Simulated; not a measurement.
# BF3 molecule as a reference phase

Wanted: BF3 molecule at rest, in the settings of the defect cells.

Method: plane-wave PAW DFT, r2SCAN; relaxation of a reference phase for chemical potentials; PAW set soft_1.

**1. Starting point**

The cell holds 4 atoms: 1 B and 3 F. Cell: a = 11.000 Å, b = 11.500 Å, c = 12.000 Å, α = 90.0°, β = 90.0°, γ = 90.0°. Vacuum lies along a, b and c.

**2. Reference phase**

The free atoms are relaxed at fixed cell.

The input, r2scan/input.yaml:

```yaml
crystal:
  lattice:
    - [11.0, 0.0, 0.0]
    - [0.0, 11.5, 0.0]
    - [0.0, 0.0, 12.0]
  atoms:
    - { symbol: B, position: [0.5, 0.5, 0.5] }
    - { symbol: F, position: [0.5, 0.614936, 0.5] }
    - { symbol: F, position: [0.604062, 0.442532, 0.5] }
    - { symbol: F, position: [0.395938, 0.442532, 0.5] }
basis:
  ecutwfc: 500
  xc_grid: 2
hamiltonian:
  xc: r2scan
  pseudopotentials: { kind: paw, paw: { folder: soft_1 } }
kpoints:
  mp_grid: { grid: [1, 1, 1] }
scf:
  occupations: { method: fixed }
  max_iter: 150
output:
  forces: true
relax:
  f_tol: 0.01
  max_steps: 60
checkpoint:
  write: "../r2scan.run"
  compress: false
  write_wavefunctions: false
  write_every: 100000
```

The run is started by

```
> dft run input.yaml --threads 4 --pin off --max-ram 6594MiB --backend cpu --events-out ev --progress --plain --runs-dir out
```

Numbers of over 12 decimals in the logs are rounded to 6 here.

The program printed:

```text
[... repeated set-up lines and file paths are left out, and long positions are rounded to six places ...]
Engine: dft, x86_64-unknown-linux-gnu
Pseudopotentials: kind: paw
Pseudopotential: B, paw, valence charge 3, recommended cutoff 500 eV (meta_gga), soft_1/B.paw
Pseudopotential: F, paw, valence charge 7, recommended cutoff 500 eV (meta_gga), soft_1/F.paw
Functional definition: r2SCAN
  parameter k0 = 0.174
  parameter k1 = 0.065
  parameter a1 = 4.9479
  exchange = r2scan_x(k0 = k0, k1 = k1, a1 = a1)
  correlation = r2scan_c
Crystal: 4 atoms, lattice volume = 1518.000 Å³
Basis set: ecut = 500 eV, 38547 PW (Γ), exchange–correlation on 162×180×180 points (8 copies of the dense FFT grid, shifted against one another)
Bands: 16, of which v1, the nominal top of the filled ones, is band 12 counted from 1 (11 counted from 0)
Symmetry: 4 space group operations
Space group: Pmm2 (ITA 25), of the structure as read, at distance tolerance 1.1e-4 Å
k-points: 1
Non-local potential: B, projectors of the file, l = 0: 2, l = 1: 2, l = 2: 1
Non-local potential: F, projectors of the file, l = 0: 2, l = 1: 2, l = 2: 1
PAW form: soft (Blöchl's): semilocal exchange-correlation on the pseudo side does not see the compensation charge
PAW frozen core: B, regenerated for the run's functional (the file was generated under x = pbe(κ = 0.804, μ = 0.219515), c = pbe(β = 0.066725))
PAW frozen core: F, regenerated for the run's functional (the file was generated under x = pbe(κ = 0.804, μ = 0.219515), c = pbe(β = 0.066725))
PAW one-centre angular grid: B, 302 points (default); XC on 223 of its mesh's 2233 points in the sphere
PAW one-centre angular grid: F, 302 points (default); XC on 160 Gauss nodes
Initial density: superposition of atomic densities (neutral atoms: chi_scale 0, normalization atom)
Initial wavefunctions: pseudopotential atomic-orbital guess
Functional: x = r2scan, c = r2scan; τ floored in thin density (d = 2e-4 eV/Å³)
SCF iter   1: F=—  HF=-2589.926724 eV  |F-HF|=—  |Δ(HF+E_count)|=         —  Δρ=2.01e-2  dr2=4.67e0  dr2_τ=4.94e-1  ethr=3.10e-3  ⟨swp⟩=5.0  Hψ=76  notcnv=0  defer=2
preconditioner: auto → Resta (q_TF=auto, 1.367 Å⁻¹)  ε∞=1.1  [insulator: Δε(μ)=11.966 eV  Ē_g=14.891 eV  n_scr=72 (ndim 8)  ℏωp=4.0 eV  f_vac=0.920  ε∞_Penn≈1.1  vacuum switching on, ρ_ref=1.6e-2 e/Å³]
SCF iter   2: F=—  HF=-2588.859964 eV  |F-HF|=—  |Δ(HF+E_count)|=    1.07e0  Δρ=9.29e-3  dr2=4.25e-1  dr2_τ=1.13e-1  ethr=3.10e-3  ⟨swp⟩=4.0  Hψ=50  notcnv=0  defer=2
SCF iter   3: F=—  HF=-2588.855082 eV  |F-HF|=—  |Δ(HF+E_count)|=   4.88e-3  Δρ=3.50e-3  dr2=7.97e-2  dr2_τ=1.02e-2  ethr=1.77e-3  ⟨swp⟩=2.0  Hψ=27  notcnv=0  defer=2
SCF iter   4: F=—  HF=-2588.881038 eV  |F-HF|=—  |Δ(HF+E_count)|=   2.60e-2  Δρ=7.23e-4  dr2=3.01e-3  dr2_τ=5.58e-4  ethr=3.32e-4  ⟨swp⟩=4.0  Hψ=29  notcnv=0  defer=2
SCF iter   5: F=—  HF=-2588.882772 eV  |F-HF|=—  |Δ(HF+E_count)|=   1.73e-3  Δρ=8.08e-5  dr2=3.75e-5  dr2_τ=8.00e-6  ethr=1.26e-5  ⟨swp⟩=4.0  Hψ=42  notcnv=0  defer=2
SCF iter   6: F=—  HF=-2588.882936 eV  |F-HF|=—  |Δ(HF+E_count)|=   1.65e-4  Δρ=1.56e-5  dr2=2.78e-6  dr2_τ=4.26e-7  ethr=1.04e-8  ⟨swp⟩=5.0  Hψ=67  notcnv=0
SCF iter   7: F=-2588.882935 eV  HF=-2588.882935 eV  |F-HF|=2.31e-7  |Δ(HF+E_count)|=   6.70e-7  Δρ=5.52e-6  dr2=2.91e-7  dr2_τ=2.62e-8  ethr=1.04e-8  ⟨swp⟩=5.0  Hψ=56  notcnv=0
SCF 1 converged in 7 iterations: F = -2588.882935 eV  dr2 = 2.91e-7
  greatest PAW one-centre occupation: 0.934 electrons in one spin orbital (limit 2), on the F atom at site 3 (counted from 0), in its partial waves of l = 0
relax step   1: F+E_penalty+E_count = -2588.88293524 eV  Δ(F+E_penalty+E_count) = +0.000e0 eV  max|allowed force component| = 5.331e-1 eV/Å  Δτ_max = 0.0000 Å  (7 SCF iters, dr2 threshold 2.50e-6 eV, accepted)
[... the SCF cycles and remarks between the steps are left out from here to the last step ...]
relax step   2: F+E_penalty+E_count = -2588.88996532 eV  Δ(F+E_penalty+E_count) = -7.030e-3 eV  max|allowed force component| = 1.956e-1 eV/Å  Δτ_max = 0.0064 Å  (3 SCF iters, dr2 threshold 1.78e-5 eV, accepted)
relax step   3: F+E_penalty+E_count = -2588.89104991 eV  Δ(F+E_penalty+E_count) = -1.085e-3 eV  max|allowed force component| = 2.648e-3 eV/Å  Δτ_max = 0.0037 Å  (3 SCF iters, dr2 threshold 2.39e-6 eV, accepted)
iter 1 solved again at ethr=6.84e-9 eV; its pass at ethr=3.10e-3 eV (dr2=1.64e-6 eV) is discarded
SCF iter   1: F=—  HF=-2588.891045 eV  |F-HF|=—  |Δ(HF+E_count)|=         —  Δρ=2.70e-5  dr2=1.64e-6  dr2_τ=7.08e-7  ethr=6.84e-9  ⟨swp⟩=1.0  Hψ=54  notcnv=0  defer=1
automatic band count: iteration 1 solves 15 bands in place of 16: the levels show a gap, and the empty bands left out lie too high to hold charge; the band table lists the bands solved (type scf.n_extra_bands for more)
SCF iter   2: F=—  HF=-2588.891049 eV  |F-HF|=—  |Δ(HF+E_count)|=   4.39e-6  Δρ=1.36e-5  dr2=3.56e-7  dr2_τ=1.92e-7  ethr=6.83e-9  ⟨swp⟩=2.0  Hψ=24  notcnv=0  defer=1
SCF iter   3: F=-2588.891050 eV  HF=-2588.891050 eV  |F-HF|=6.03e-8  |Δ(HF+E_count)|=   8.82e-7  Δρ=3.63e-6  dr2=9.90e-8  dr2_τ=1.00e-8  ethr=4.17e-10  ⟨swp⟩=5.0  Hψ=57  notcnv=0
SCF 4 converged in 3 iterations: F = -2588.891050 eV  dr2 = 9.90e-8
relax step   4: F+E_penalty+E_count = -2588.89105012 eV  Δ(F+E_penalty+E_count) = -2.059e-7 eV  max|allowed force component| = 1.404e-3 eV/Å  Δτ_max = 0.0000 Å  (3 SCF iters, accepted)
iter 1 solved again at ethr=4.13e-10 eV; its pass at ethr=3.10e-3 eV (dr2=9.92e-8 eV) is discarded
SCF iter   1: F=—  HF=-2588.891050 eV  |F-HF|=—  |Δ(HF+E_count)|=         —  Δρ=3.63e-6  dr2=9.88e-8  dr2_τ=9.99e-9  ethr=4.13e-10  ⟨swp⟩=1.0  Hψ=56  notcnv=0  defer=1
SCF iter   2: F=-2588.891050 eV  HF=-2588.891050 eV  |F-HF|=2.42e-9  |Δ(HF+E_count)|=   1.40e-8  Δρ=1.24e-6  dr2=8.91e-9  dr2_τ=2.95e-9  ethr=4.12e-10  ⟨swp⟩=5.0  Hψ=56  notcnv=0
SCF 5 converged in 2 iterations: F = -2588.891050 eV  dr2 = 8.91e-9
SCF converged after 2 iterations
Free energy (F): -2588.891050 eV
Harris-Foulkes:  -2588.891050 eV  (|F-HF|=2.42e-9)
Internal energy: -2588.891050 eV  (E = F + TS)
E sigma→0 (E₀):  -2588.891050 eV
Fermi energy:    -10.316288 eV
--- Per-component energies (eV) ---
  E_band       = -421.826621
  E_kinetic    = 645.255260
  E_local      = -5568.646766  (includes V_loc(G=0)·N_el)
  E_nonlocal   = 268.063237
  E_hartree    = 2407.109986
  E_xc         = -258.037630
  E_vxc        = -376.381771  (∫ρ·V_xc dr)
  E_paw        = -703.201224  (= ΣΔE_a)
  E_vpaw       = -233.331104  (= ΣTr[D̂ρ^β])
  E_aug_tail   = 0.000880  (compensation charges beyond the density's cutoff)
  E_vtau       = 28.989654  (kinetic-family band-sum trace: ∫τ·v_τ [+ j·A + Jᵃ·Aᵃ] dr)
  E_ewald      = 620.677825
  E_core_change = -0.112617  (= ΣΔE_core)
  E_smearing   = -0.000000  (= −TS)
  E_closure    = -0.000000  (closes the sum)
  Σ components = -2588.891050   (vs F -2588.891050, Δ=0.00e0)
--- Forces (eV/Å), atoms counted from 1 ---
  atom   1  B      0.00000000    -0.00016123     0.00000000
  atom   2  F      0.00000000     0.00133331     0.00000000
  atom   3  F      0.00117309    -0.00069658     0.00000000
  atom   4  F     -0.00117309    -0.00069658     0.00000000
  max |Σ_I F_I| component: 2.21e-4 eV/Å
--- Relaxed structure (4 steps of the walk, 4 accepted, 0 SCFs on fresh bases) ---
  F+E_penalty+E_count = -2588.89105012 eV   max|allowed force component| = 1.404e-3 eV/Å
  atoms:
    - { symbol: B, position: [0.5, 0.499997, 0.5] }
    - { symbol: F, position: [0.5, 0.614061, 0.5] }
    - { symbol: F, position: [0.603272, 0.442971, 0.5] }
    - { symbol: F, position: [0.396728, 0.442971, 0.5] }
```

Run time: 38 s. Hardware: 4 threads of AMD EPYC 7R13 (Zen 3), shared host; peak memory 1.3 GiB.

Relaxation path:

| step | energy less that of the first step (eV) | largest force component (eV/Å) |
| --- | --- | --- |
| 1 | 0.0000 | 0.5331 |
| 2 | -0.0070 | 0.1956 |
| 3 | -0.0081 | 0.0026 |
| 4 | -0.0081 | 0.0014 |

The run keeps the 4 symmetry operations that it works with, so distortions that break them were not tested.

The atoms that moved most (Å):

| atom | dx | dy | dz | length |
| --- | --- | --- | --- | --- |
| F2 | 0.000 | -0.010 | 0.000 | 0.010 |
| F3 | -0.009 | 0.005 | 0.000 | 0.010 |
| F4 | 0.009 | 0.005 | 0.000 | 0.010 |

The relaxed structure:

```
B F
1.0
    11.00000    0.00000    0.00000
     0.00000   11.50000    0.00000
     0.00000    0.00000   12.00000
B F
1 3
Direct
  0.50000 0.50000 0.50000
  0.50000 0.61406 0.50000
  0.60327 0.44297 0.50000
  0.39673 0.44297 0.50000
```

Numbers from this step:

```
energy per atom on the program's zero : -647.2228 eV
```

The relaxation ends 2.0 meV an atom lower, with a largest force component of 0.0014 eV/Å.

**3. Results**

| Quantity | Value |
| --- | --- |
| formation energy from B (alpha-rhombohedral (B12)) and F (F2 molecule) | -2.938 eV/atom |

From the first step to the last the energy fell by 0.008 eV, and the largest move was 0.010 Å (F2 and 2 other atoms alike). The energy per atom is on the program's own zero and has a meaning only in differences between runs alike.

[Logs are printed without paths, hosts, clocks, repeated set-up lines and the standing remarks that a program may print on its own settings, such as how far it seeks lower states.]

[Elemental Th, Pa, Ac and Ra were run at their measured lattice, without relaxation.]

[Hosts, paths, dates, database ids (printed as entryN), source tags and the programs' standing remarks are cut or masked in the printed files.]
